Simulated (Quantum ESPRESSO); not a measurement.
# NiS: which magnetic order is lowest

Aim: find out which collinear order of NiS costs least.

Main program and level: Quantum ESPRESSO 7.5; LDA with U = 6 eV on Ni d (ortho-atomic projectors); plane waves with GBRV 1.5 LDA potentials, no spin-orbit coupling.

## Step 1: Starting point

Symmetry: P6_3mc, No. 186, hexagonal system. Conventional cell: a = 3.446 Å, b = 3.446 Å, c = 5.405 Å, α = 90.00°, β = 90.00°, γ = 120.00°. Nearest to Ni lie 6 S at 2.33 to 2.48 Å. Nearest to S lie 6 Ni at 2.33 to 2.48 Å. Farther neighbours and most contacts between anions are not listed.

The cell comes from the Crystallography Open Database.

## Step 2: Start 1: ferro ++

The signs are those of the starting moments on the seeded atoms, the atoms that are given a moment.

pw.in

```
&CONTROL
  calculation = 'scf'
  prefix = 'pwscf'
  outdir = './tmp'
  pseudo_dir = './pseudo'
  disk_io = 'nowf'
/
&SYSTEM
  ibrav = 0
  celldm(1) = 8
  nat = 4
  ntyp = 2
  ecutwfc = 40
  ecutrho = 280
  nbnd = 35
  occupations = 'smearing'
  smearing = 'fd'
  degauss = 0.00367493
  nspin = 2
  starting_magnetization(1) = 0.1111
  starting_magnetization(2) = 0
/
&ELECTRONS
  conv_thr = 8d-09
  electron_maxstep = 150
  mixing_beta = 0.3
/
ATOMIC_SPECIES
Ni     58.6934 ni_lda_v1.4.uspp.F.UPF
S      32.0600 s_lda_v1.4.uspp.F.UPF
CELL_PARAMETERS alat
   0.8139050418763    0.0000000000000    0.0000000000000
  -0.4069525209382    0.7048624425379    0.0000000000000
   0.0000000000000    0.0000000000000    1.2767462129503
ATOMIC_POSITIONS crystal
Ni      0.0000000000    0.0000000000    0.0000000000
Ni      0.0000000000    0.0000000000    0.5000000000
S       0.3333333333    0.6666666667    0.2750000000
S       0.6666666667    0.3333333333    0.7750000000
K_POINTS automatic
8 8 4 0 0 0
HUBBARD {ortho-atomic}
U Ni-3d 6.0000
```

Run with:

```bash
$ OMP_NUM_THREADS=1 mpirun -n 2 pw.x -nk 2 -in pw.in > pw.out
```

Output:

```text
Program PWSCF v.7.5 starts

     Message from routine setup:
     using ibrav=0 with symmetry is DISCOURAGED, use correct ibrav instead

     K-points division:     npool     =       2
     Subspace diagonalization in iterative solution of the eigenvalue problem:

     G-vector sticks info
     --------------------
     sticks:   dense  smooth     PW     G-vecs:    dense   smooth      PW
     Sum         823     463    151                29677    12803    2201

     Using Slab Decomposition

     bravais-lattice index     =            0
     lattice parameter (alat)  =       8.0000  a.u.
     unit-cell volume          =     375.0185 (a.u.)^3
     number of atoms/cell      =            4
     number of atomic types    =            2
     number of electrons       =        48.00
     number of Kohn-Sham states=           35
     kinetic-energy cutoff     =      40.0000  Ry
     charge density cutoff     =     280.0000  Ry
     scf convergence threshold =      8.0E-09
     mixing beta               =       0.3000
     number of iterations used =            8  plain     mixing
     Exchange-correlation=  SLA  PZ   NOGX NOGC
                           (   1   1   0   0   0   0   0)
     Hubbard projectors: ortho-atomic
     Hubbard parameters of DFT+U (Dudarev formulation) in eV:
     U(Ni-3d) =  6.0000

     Internal variables: lda_plus_u =T, lda_plus_u_kind = 0

     Internal variables: orbital_resolved =F, hub_pot_fix =F, apply_U = F

     celldm(1)=   8.000000  celldm(2)=   0.000000  celldm(3)=   0.000000
     celldm(4)=   0.000000  celldm(5)=   0.000000  celldm(6)=   0.000000

     crystal axes: (cart. coord. in units of alat)
               a(1) = (   0.813905   0.000000   0.000000 )
               a(2) = (  -0.406953   0.704862   0.000000 )
               a(3) = (   0.000000   0.000000   1.276746 )

     reciprocal axes: (cart. coord. in units 2 pi/alat)
               b(1) = (  1.228645  0.709358 -0.000000 )
               b(2) = (  0.000000  1.418717  0.000000 )
               b(3) = (  0.000000 -0.000000  0.783241 )

     PseudoPot. # 1 for Ni read from file:
     ni_lda_v1.4.uspp.F.UPF
     Pseudo is Ultrasoft + core correction, Zval = 18.0
     Generated by new atomic code, or converted to UPF format
     Using radial grid of  865 points,  6 beta functions with:
                l(1) =   0
                l(2) =   0
                l(3) =   1
                l(4) =   1
                l(5) =   2
                l(6) =   2
     Q(r) pseudized with 10 coefficients,  rinner =    0.980   0.980   0.980
                                                       0.980   0.980

     PseudoPot. # 2 for S  read from file:
     s_lda_v1.4.uspp.F.UPF
     Pseudo is Ultrasoft + core correction, Zval =  6.0
     Generated by new atomic code, or converted to UPF format
     Using radial grid of  907 points,  6 beta functions with:
                l(1) =   0
                l(2) =   0
                l(3) =   1
                l(4) =   1
                l(5) =   2
                l(6) =   2
     Q(r) pseudized with  8 coefficients,  rinner =    1.300   1.300   1.300
                                                       1.300   1.300

     atomic species   valence    mass     pseudopotential
     Ni               18.00    58.69340     Ni( 1.00)
     S                 6.00    32.06000     S ( 1.00)

     Starting magnetic structure
     atomic species   magnetization
     Ni              0.111
     S               0.000

     12 Sym. Ops. (no inversion) found ( 6 have fractional translation)

   Cartesian axes

     site n.     atom                  positions (alat units)
         1        Ni     tau(   1) = (   0.0000000   0.0000000   0.0000000  )
         2        Ni     tau(   2) = (   0.0000000   0.0000000   0.6383731  )
         3        S      tau(   3) = (  -0.0000000   0.4699083   0.3511052  )
         4        S      tau(   4) = (   0.4069525   0.2349541   0.9894783  )

     number of k points=    30  Fermi-Dirac smearing, width (Ry)=  0.0037
                       cart. coord. in units 2pi/alat
        k(    1) = (   0.0000000   0.0000000   0.0000000), wk =   0.0039062
        k(    2) = (   0.0000000   0.0000000   0.1958103), wk =   0.0078125
        k(    3) = (   0.0000000   0.0000000  -0.3916205), wk =   0.0039062
        k(    4) = (   0.0000000   0.1773396   0.0000000), wk =   0.0234375
        k(    5) = (   0.0000000   0.1773396   0.1958103), wk =   0.0468750
        [... 25 further k-points ...]

     Dense  grid:    29677 G-vectors     FFT dimensions: (  36,  36,  60)

     Smooth grid:    12803 G-vectors     FFT dimensions: (  27,  27,  48)

     Check: negative core charge=   -0.000009
     Generating pointlists ...
     new r_m :   0.2272 (alat units)  1.8175 (a.u.) for type    1
     new r_m :   0.2272 (alat units)  1.8175 (a.u.) for type    2

     Initial potential from superposition of free atoms

     starting charge      43.9999, renormalised to      48.0000

     STARTING HUBBARD OCCUPATIONS:

     =================== HUBBARD OCCUPATIONS ===================
     ------------------------ ATOM    1 ------------------------
     Tr[ns(  1)] (up, down, total) =   5.00000  3.00000  8.00000
     Atomic magnetic moment for atom   1 =   2.00000
     [... lines left out ...]
     ------------------------ ATOM    2 ------------------------
     Tr[ns(  2)] (up, down, total) =   5.00000  3.00000  8.00000
     Atomic magnetic moment for atom   2 =   2.00000
     [... lines left out ...]
     Number of occupied Hubbard levels =   16.0000

     Atomic wfc used for Hubbard projectors are orthogonalized

     Starting wfcs are   34 randomized atomic wfcs +    1 random wfcs

     Self-consistent Calculation

     iteration #  1     ecut=    40.00 Ry     beta= 0.30
     Davidson diagonalization with overlap
     ethr =  1.00E-02,  avg # of iterations =  6.4

     =================== HUBBARD OCCUPATIONS ===================
     ------------------------ ATOM    1 ------------------------
     Tr[ns(  1)] (up, down, total) =   1.33294  0.59577  1.92871
     Atomic magnetic moment for atom   1 =   0.73717
     [... lines left out ...]
     ------------------------ ATOM    2 ------------------------
     Tr[ns(  2)] (up, down, total) =   1.33294  0.59577  1.92871
     Atomic magnetic moment for atom   2 =   0.73717
     [... lines left out ...]
     Number of occupied Hubbard levels =    3.8574

     total energy              =    -705.78931244 Ry
     estimated scf accuracy    <      90.59968986 Ry

     total magnetization       =     1.38 Bohr mag/cell
     absolute magnetization    =     1.72 Bohr mag/cell

     iteration #  2     ecut=    40.00 Ry     beta= 0.30
     Davidson diagonalization with overlap
     ethr =  1.00E-02,  avg # of iterations =  3.0

     total energy              =    -732.03914743 Ry
     estimated scf accuracy    <      33.58157822 Ry

     total magnetization       =     0.13 Bohr mag/cell
     absolute magnetization    =     0.17 Bohr mag/cell

     iteration #  3     ecut=    40.00 Ry     beta= 0.30
     Davidson diagonalization with overlap
     ethr =  1.00E-02,  avg # of iterations =  2.0

     total energy              =    -732.88365758 Ry
     estimated scf accuracy    <       7.55021013 Ry

     total magnetization       =     0.36 Bohr mag/cell
     absolute magnetization    =     0.43 Bohr mag/cell

     [... further iterations left out ...]

     iteration # 34     ecut=    40.00 Ry     beta= 0.30
     Davidson diagonalization with overlap
     ethr =  5.68E-09,  avg # of iterations =  1.9

     total energy              =    -734.22386233 Ry
     estimated scf accuracy    <       0.00000192 Ry

     total magnetization       =     0.01 Bohr mag/cell
     absolute magnetization    =     0.01 Bohr mag/cell

     iteration # 35     ecut=    40.00 Ry     beta= 0.30
     Davidson diagonalization with overlap
     ethr =  4.00E-09,  avg # of iterations =  1.5

     total energy              =    -734.22386535 Ry
     estimated scf accuracy    <       0.00000003 Ry

     total magnetization       =    -0.00 Bohr mag/cell
     absolute magnetization    =     0.00 Bohr mag/cell

     iteration # 36     ecut=    40.00 Ry     beta= 0.30
     Davidson diagonalization with overlap
     ethr =  5.27E-11,  avg # of iterations =  2.5

     total energy              =    -734.22386535 Ry
     estimated scf accuracy    <          9.7E-09 Ry

     total magnetization       =    -0.00 Bohr mag/cell
     absolute magnetization    =     0.00 Bohr mag/cell

     iteration # 37     ecut=    40.00 Ry     beta= 0.30
     Davidson diagonalization with overlap
     ethr =  2.01E-11,  avg # of iterations =  2.0

     Magnetic moment per site  (integrated on atomic sphere of radius R)
     atom   1 (R=0.227)  charge= 16.4155  magn= -0.0000
     atom   2 (R=0.227)  charge= 16.4155  magn= -0.0000
     atom   3 (R=0.227)  charge=  3.8230  magn= -0.0000
     atom   4 (R=0.227)  charge=  3.8230  magn= -0.0000

     End of self-consistent calculation

     =================== HUBBARD OCCUPATIONS ===================
     ------------------------ ATOM    1 ------------------------
     Tr[ns(  1)] (up, down, total) =   4.40437  4.40441  8.80878
     Atomic magnetic moment for atom   1 =  -0.00004
     [... lines left out ...]
     ------------------------ ATOM    2 ------------------------
     Tr[ns(  2)] (up, down, total) =   4.40437  4.40441  8.80878
     Atomic magnetic moment for atom   2 =  -0.00004
     [... lines left out ...]
     Number of occupied Hubbard levels =   17.6176

     [... lines left out ...]
     the Fermi energy is    11.7004 ev

!    total energy              =    -734.22386536 Ry
     estimated scf accuracy    <          1.9E-09 Ry
     smearing contrib. (-TS)   =      -0.00159793 Ry
     internal energy E=F+TS    =    -734.22226743 Ry

     The total energy is F=E-TS. E is the sum of the following terms:
     one-electron contribution =    -527.25163485 Ry
     hartree contribution      =     288.84839570 Ry
     xc contribution           =     -87.21660971 Ry
     ewald contribution        =    -409.02215425 Ry
     Hubbard energy            =       0.41973569 Ry

     total magnetization       =    -0.00 Bohr mag/cell
     absolute magnetization    =     0.00 Bohr mag/cell

     convergence has been achieved in  37 iterations

=------------------------------------------------------------------------------=
   JOB DONE.
=------------------------------------------------------------------------------=
```

Elapsed: 1.8 min, on 2 MPI ranks of Arm Neoverse V2, shared host; peak memory 0.29 GiB; 3.6 min of CPU time.

The spin moment in the atom's sphere vanishes on all atoms.

This step gave:

| Quantity | Value |
| --- | --- |
| smearing term TS | 0.02174 eV |
| magnetization | 0 μB |
| absolute magnetization | 0 μB |
| final state | non-magnetic |

Valence density in the ac plane at fractional y = 0.000, with atoms of Ni within 0.2 Å of it. It is the smooth field of the valence electrons, not physical close to the nuclei.

Ten steps, logarithmic in the rise over the least value, from '0' (0 e/Å³) to '9' (38 e/Å³), each cell a mean:
```
98620000001369
76410000001246
32110000000123
11000011100001
00000011100000
00000011100000
11000000000001
43210000000123
86410000000247
99620000001379
99631000001379
87520000001258
54210000000134
21100011000011
00000111100000
00000011100000
00000000000000
22100000000012
65310000000135
98520000001368
99630000001379
```
Columns run along a (3.4 Å), rows up along c (5.4 Å). Atoms in or near the plane, at fractional coordinates: Ni at (0.00, 0.00), Ni at (0.00, 0.50).

[end of part 1 of 3]

[Logs and program files are shortened in this print: banners, set-up blocks, solver, clock and traceback lines can be left out without a mark of their own.]

[Logs are printed without paths, hosts, clocks, repeated set-up lines and the standing remarks that a program may print on its own settings, such as how far it seeks lower states.]

[Hosts, paths, dates, database ids (printed as entryN), source tags and the programs' standing remarks are cut or masked in the printed files.]

[Where a cell is said to come from a database of computed structures, the database is the Materials Project.]
